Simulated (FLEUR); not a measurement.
# Fixed-spin-moment curve of GaFe3 with FLEUR

Aim: the energy of GaFe3 as a function of its total spin moment.

Main program and level: FLEUR MaX-R8.1; PBE; all-electron FLAPW, Dirac cores, scalar-relativistic bands.

Report form: the programs' logs are mostly left out.

## (1) Set-up

It takes space group Pm-3m (No. 221, cubic). The conventional cell has a = 3.701 Å, b = 3.701 Å, c = 3.701 Å, α = 90.00°, β = 90.00°, γ = 90.00°. Ga has 12 Fe at 2.62 Å nearest. Nearest to Fe lie 4 Ga at 2.62 Å and 8 Fe at 2.62 Å. Farther neighbours are not listed.

Structure file:

```xyz
4
Lattice="3.7010 0.0000 0.0000 0.0000 3.7010 0.0000 0.0000 0.0000 3.7010" Properties=species:S:1:pos:R:3 pbc="T T T"
Ga    0.0000    0.0000    0.0000
Fe    0.0000    1.8505    1.8505
Fe    1.8505    0.0000    1.8505
Fe    1.8505    1.8505    0.0000
```

## (2) Unconstrained state

The free run tells which range of moments is worth scanning.

inpgen writes inp.xml from crystal.txt; cutoffs, mixing, functional, smearing and local orbitals are then set in the file. The k list default-1 (kpts.xml, not shown) is a Γ-centred 10×10×10 mesh; where the ranks do not divide the number of points, some are split in two of half the weight.

Input file inp.xml:

```
<?xml version="1.0" encoding="UTF-8" standalone="no"?>
<fleurInput fleurInputVersion="0.39">
   <comment>
      GaFe3
   </comment>
   <calculationSetup>
      <cutoffs Kmax="3.6" Gmax="10.8" GmaxXC="10.8" numbands="0"/>
      <scfLoop itmax="120" minDistance="0.00002" maxIterBroyd="15" imix="Anderson" alpha="0.05" precondParam="0.0" spinf="2.0" sdNocoIR="T"/>
      <coreElectrons ctail="T" frcor="F" kcrel="0" coretail_lmax="0"/>
      <xcFunctional name="pbe" relativisticCorrections="F"/>
      <magnetism jspins="2"/>
      <soc l_soc="F" theta="0.0" phi="0.0" spav="F"/>
      <expertModes spex="0" secvar="F"/>
      <geometryOptimization l_f="F" forcealpha="1.0" forcemix="BFGS" epsdisp="0.00001" epsforce="0.00001"/>
      <ldaU l_linMix="F" mixParam="0.05" spinf="1.0"/>
   </calculationSetup>
   <cell>
      <bzIntegration valenceElectrons="61.0" mode="hist" fermiSmearingEnergy="0.00183747">
         <kPointListSelection listName="default-1"/>
         <xi:include xmlns:xi="http://www.w3.org/2001/XInclude" href="kpts.xml"> </xi:include>
      </bzIntegration>
      <xi:include xmlns:xi="http://www.w3.org/2001/XInclude" href="sym.xml"> </xi:include>
      <bulkLattice scale="1.0">
         <bravaisMatrix>
            <row-1>    6.9938763871446001     0.0000000000000000     0.0000000000000000</row-1>
            <row-2>    0.0000000000000000     6.9938763871446001     0.0000000000000000</row-2>
            <row-3>    0.0000000000000000     0.0000000000000000     6.9938763871446001</row-3>
         </bravaisMatrix>
      </bulkLattice>
   </cell>
   <atomSpecies>
      <species name="Gallium (Ga)" element="Ga" atomicNumber="31">
         <mtSphere radius="2.41" gridPoints="797" logIncrement="0.016"/>
         <atomicCutoffs lmax="10" lnonsphr="8"/>
         <electronConfig flipSpins="F">
            <coreConfig>(1s1/2) (2s1/2) (2p1/2) (2p3/2) (3s1/2) (3p1/2) (3p3/2)</coreConfig>
            <valenceConfig>(4s1/2) (3d3/2) (3d5/2) (4p1/2) (4p3/2)</valenceConfig>
            <stateOccupation state="(4p1/2)" spinUp="0.166667" spinDown="0.166667"/>
            <stateOccupation state="(4p3/2)" spinUp="0.333333" spinDown="0.333333"/>
         </electronConfig>
         <energyParameters s="4" p="4" d="3" f="4"/>
      </species>
      <species name="Iron (Fe) 2.800" element="Fe" atomicNumber="26">
         <mtSphere radius="2.41" gridPoints="797" logIncrement="0.015"/>
         <atomicCutoffs lmax="10" lnonsphr="8"/>
         <electronConfig flipSpins="F">
            <coreConfig>(1s1/2) (2s1/2) (2p1/2) (2p3/2)</coreConfig>
            <valenceConfig>(3s1/2) (3p1/2) (3p3/2) (4s1/2) (3d3/2) (3d5/2)</valenceConfig>
            <stateOccupation state="(3d3/2)" spinUp="1.4" spinDown="1.0"/>
            <stateOccupation state="(3d5/2)" spinUp="3.0" spinDown="0.6"/>
         </electronConfig>
         <energyParameters s="4" p="4" d="3" f="4"/>
         <lo type="SCLO" l="0" n="3" eDeriv="0"/>
         <lo type="SCLO" l="1" n="3" eDeriv="0"/>
      </species>
   </atomSpecies>
   <atomGroups>
      <atomGroup species="Gallium (Ga)">
         <relPos label="                   1">.0000000000 .0000000000 .0000000000</relPos>
         <force calculate="T" relaxXYZ="TTT"/>
      </atomGroup>
      <atomGroup species="Iron (Fe) 2.800">
         <relPos label="                   2">.0000000000 1.000/2.000 1.000/2.000</relPos>
         <relPos label="                   3">1.000/2.000 .0000000000 1.000/2.000</relPos>
         <relPos label="                   4">1.000/2.000 1.000/2.000 .0000000000</relPos>
         <force calculate="T" relaxXYZ="TTT"/>
      </atomGroup>
   </atomGroups>
   <output dos="F" band="F" slice="F">
      <bandDOS minEnergy="-.5*Htr" maxEnergy="0.5*Htr" sigma="0.015" storeEVData="T"/>
      <plotting iplot="0" polar="F">
         <plot TwoD="T" vec1="  1.0  0.0  0.0" vec2="  0.0  1.0  0.0" vec3="  0.0  0.0  1.0" zero="  0.0  0.0  0.0" file="plot"/>
      </plotting>
      <moessbauerParams electricFieldGradient="F" isomerShift="F" coreHyperfine="F" valenceHyperfine="F"/>
   </output>
</fleurInput>
```

Input file crystal.txt:

```
GaFe3
&input film=F cartesian=F /
3.70100000000  0.00000000000  0.00000000000
0.00000000000  3.70100000000  0.00000000000
0.00000000000  0.00000000000  3.70100000000
1.8897261246
1.0 1.0 1.0

4
31 0.00000000000  0.00000000000  0.00000000000
26 0.00000000000  0.50000000000  0.50000000000 : 2.800
26 0.50000000000  0.00000000000  0.50000000000 : 2.800
26 0.50000000000  0.50000000000  0.00000000000 : 2.800

&kpt div1=10 div2=10 div3=10 gamma=T /
```

Started as:

```console
> OMP_NUM_THREADS=1 inpgen -f crystal.txt > inpgen.log  # inp.xml is then edited as shown
> OMP_NUM_THREADS=1 mpirun -n 4 fleur_MPI > fleur.log
```

It took 62 s on 4 MPI ranks of Intel Xeon Platinum 8559C (Emerald Rapids), shared host; peak memory 0.29 GiB; 4.1 min of CPU time.

Spin moment in the muffin-tin sphere by atom:

```
atom  spin moment in the muffin-tin sphere (μB)
 Ga1                                      -0.14
 Fe2                                       2.44
 Fe3                                       2.44
 Fe4                                       2.44
```

Numbers from this step:

| Item | Value |
| --- | --- |
| free energy | -156806.9556 eV |
| program's band gap on this mesh (in a metal only a level spacing) | 0.007253 eV |
| magnetization | 7.053 μB |
| final state | ferromagnetic, with opposed induced moments |

After 22 cycles the largest moment stands at 2.44 μB.

## (3) No spin polarisation

inp.xml, as its differences from that of step 2:

```diff
@@ -10,3 +10,3 @@
       <xcFunctional name="pbe" relativisticCorrections="F"/>
-      <magnetism jspins="2"/>
+      <magnetism jspins="1"/>
       <soc l_soc="F" theta="0.0" phi="0.0" spav="F"/>
@@ -42,3 +42,3 @@
       </species>
-      <species name="Iron (Fe) 2.800" element="Fe" atomicNumber="26">
+      <species name="Iron (Fe)" element="Fe" atomicNumber="26">
          <mtSphere radius="2.41" gridPoints="797" logIncrement="0.015"/>
@@ -48,4 +48,4 @@
             <valenceConfig>(3s1/2) (3p1/2) (3p3/2) (4s1/2) (3d3/2) (3d5/2)</valenceConfig>
-            <stateOccupation state="(3d3/2)" spinUp="1.4" spinDown="1.0"/>
-            <stateOccupation state="(3d5/2)" spinUp="3.0" spinDown="0.6"/>
+            <stateOccupation state="(3d3/2)" spinUp="1.200000" spinDown="1.200000"/>
+            <stateOccupation state="(3d5/2)" spinUp="1.800000" spinDown="1.800000"/>
          </electronConfig>
@@ -61,3 +61,3 @@
       </atomGroup>
-      <atomGroup species="Iron (Fe) 2.800">
+      <atomGroup species="Iron (Fe)">
          <relPos label="                   2">.0000000000 1.000/2.000 1.000/2.000</relPos>
```

Input file crystal.txt:

```
GaFe3
&input film=F cartesian=F /
3.70100000000  0.00000000000  0.00000000000
0.00000000000  3.70100000000  0.00000000000
0.00000000000  0.00000000000  3.70100000000
1.8897261246
1.0 1.0 1.0

4
31 0.00000000000  0.00000000000  0.00000000000
26 0.00000000000  0.50000000000  0.50000000000
26 0.50000000000  0.00000000000  0.50000000000
26 0.50000000000  0.50000000000  0.00000000000

&kpt div1=10 div2=10 div3=10 gamma=T /
```

The job ended after 28 s (4 MPI ranks; peak memory 0.25 GiB; 1.8 min of CPU time).

This step gave:

```yaml
free_energy: -156805.1680 eV
program_s_band_gap_on_this_mesh_in_a_metal_only_a_level_spacing: 0.001671 eV
final_state: non-magnetic (no spin polarisation)
```

Its energy lies +1787.7 meV a cell from the free run's.

## (4) Moment fixed at 7.141 μB

Two Fermi energies hold the total moment; the run starts from the free run's density.

inp.xml, as its differences from that of step 3:

```diff
@@ -10,3 +10,3 @@
       <xcFunctional name="pbe" relativisticCorrections="F"/>
-      <magnetism jspins="1"/>
+      <magnetism jspins="2" fixed_moment="7.141"/>
       <soc l_soc="F" theta="0.0" phi="0.0" spav="F"/>
@@ -42,3 +42,3 @@
       </species>
-      <species name="Iron (Fe)" element="Fe" atomicNumber="26">
+      <species name="Iron (Fe) 2.800" element="Fe" atomicNumber="26">
          <mtSphere radius="2.41" gridPoints="797" logIncrement="0.015"/>
@@ -48,4 +48,4 @@
             <valenceConfig>(3s1/2) (3p1/2) (3p3/2) (4s1/2) (3d3/2) (3d5/2)</valenceConfig>
-            <stateOccupation state="(3d3/2)" spinUp="1.200000" spinDown="1.200000"/>
-            <stateOccupation state="(3d5/2)" spinUp="1.800000" spinDown="1.800000"/>
+            <stateOccupation state="(3d3/2)" spinUp="1.4" spinDown="1.0"/>
+            <stateOccupation state="(3d5/2)" spinUp="3.0" spinDown="0.6"/>
          </electronConfig>
@@ -61,3 +61,3 @@
       </atomGroup>
-      <atomGroup species="Iron (Fe)">
+      <atomGroup species="Iron (Fe) 2.800">
          <relPos label="                   2">.0000000000 1.000/2.000 1.000/2.000</relPos>
```

Started as:

```console
> OMP_NUM_THREADS=1 mpirun -n 4 fleur_MPI > fleur.log
```

The job ended after 30 s (4 MPI ranks; peak memory 0.28 GiB).

This step gave:

```
magnetization : 7.141 μB
```

Its energy lies +3.2 meV a cell from the free run's.

## (5) Moment fixed at 5.951 μB

inp.xml, as its differences from that of step 4:

```diff
@@ -10,3 +10,3 @@
       <xcFunctional name="pbe" relativisticCorrections="F"/>
-      <magnetism jspins="2" fixed_moment="7.141"/>
+      <magnetism jspins="2" fixed_moment="5.951"/>
       <soc l_soc="F" theta="0.0" phi="0.0" spav="F"/>
```

Elapsed: 40 s, on 4 MPI ranks; peak memory 0.28 GiB.

Numbers from this step:

| Quantity | Value |
| --- | --- |
| magnetization | 5.951 μB |

Its energy lies +202.4 meV a cell from the free run's.

## (6) Moment fixed at 8.331 μB

inp.xml, as its differences from that of step 5:

```diff
@@ -10,3 +10,3 @@
       <xcFunctional name="pbe" relativisticCorrections="F"/>
-      <magnetism jspins="2" fixed_moment="5.951"/>
+      <magnetism jspins="2" fixed_moment="8.331"/>
       <soc l_soc="F" theta="0.0" phi="0.0" spav="F"/>
```

The job ended after 28 s (4 MPI ranks; peak memory 0.27 GiB).

Numbers from this step:

```yaml
magnetization: 8.331 μB
```

Its energy lies +413.8 meV a cell from the free run's.

## (7) Moment fixed at 1.19 μB

inp.xml, as its differences from that of step 6:

```diff
@@ -10,3 +10,3 @@
       <xcFunctional name="pbe" relativisticCorrections="F"/>
-      <magnetism jspins="2" fixed_moment="8.331"/>
+      <magnetism jspins="2" fixed_moment="1.19"/>
       <soc l_soc="F" theta="0.0" phi="0.0" spav="F"/>
```

The job ended after 3.6 min (4 MPI ranks; peak memory 0.29 GiB).

The run stopped without converging, so none of its numbers is a property of the system.

After 120 cycles the density distance stands at 0.019 me/bohr³, above the threshold of 2e-05.

## (8) E(M)

The other moments were run in the same way.

Table of energy over the lowest by total spin moment:

| total spin moment (μB a cell) | energy over the lowest (meV a cell) |
| --- | --- |
| 0.00 | 1788 |
| 2.38 | 1345 |
| 3.57 | 952 |
| 4.76 | 553 |
| 5.95 | 202 |
| 7.05 | 0 |
| 7.14 | 3.15 |
| 8.33 | 414 |
| 9.52 | 1283 |

Moment, largest sphere moment against total spin moment:

```csv
total spin moment (μB a cell),"moment, largest sphere moment (μB)"
0.00,0
2.38,0.859
3.57,1.27
4.76,1.67
5.95,2.08
7.05,2.44
7.14,2.47
8.33,2.80
9.52,3.11
```

## (9) Outcome

```json
{
 "moment of the free run": "7.05 μB a cell",
 "moment of the lowest point": "7.05 μB a cell",
 "energy of the spinless run": "1788 meV a cell over the lowest"
}
```

**Reading.** The lowest point lies 1788 meV a cell under the spinless run, in free energy at a smearing of 0.05 eV. The point at zero is the spinless run. Opposed orders, which also have no total moment, were not run. The runs at 1.19 μB failed or missed their target, so the curve is unknown there.

[Logs and program files are shortened in this print: banners, set-up blocks, solver, clock and traceback lines can be left out without a mark of their own.]

[Logs are printed without paths, hosts, clocks, repeated set-up lines and the standing remarks that a program may print on its own settings, such as how far it seeks lower states.]

[Hosts, paths, dates, database ids (printed as entryN), source tags and the programs' standing remarks are cut or masked in the printed files.]

[Where a cell is said to come from a database of computed structures, the database is the Materials Project.]
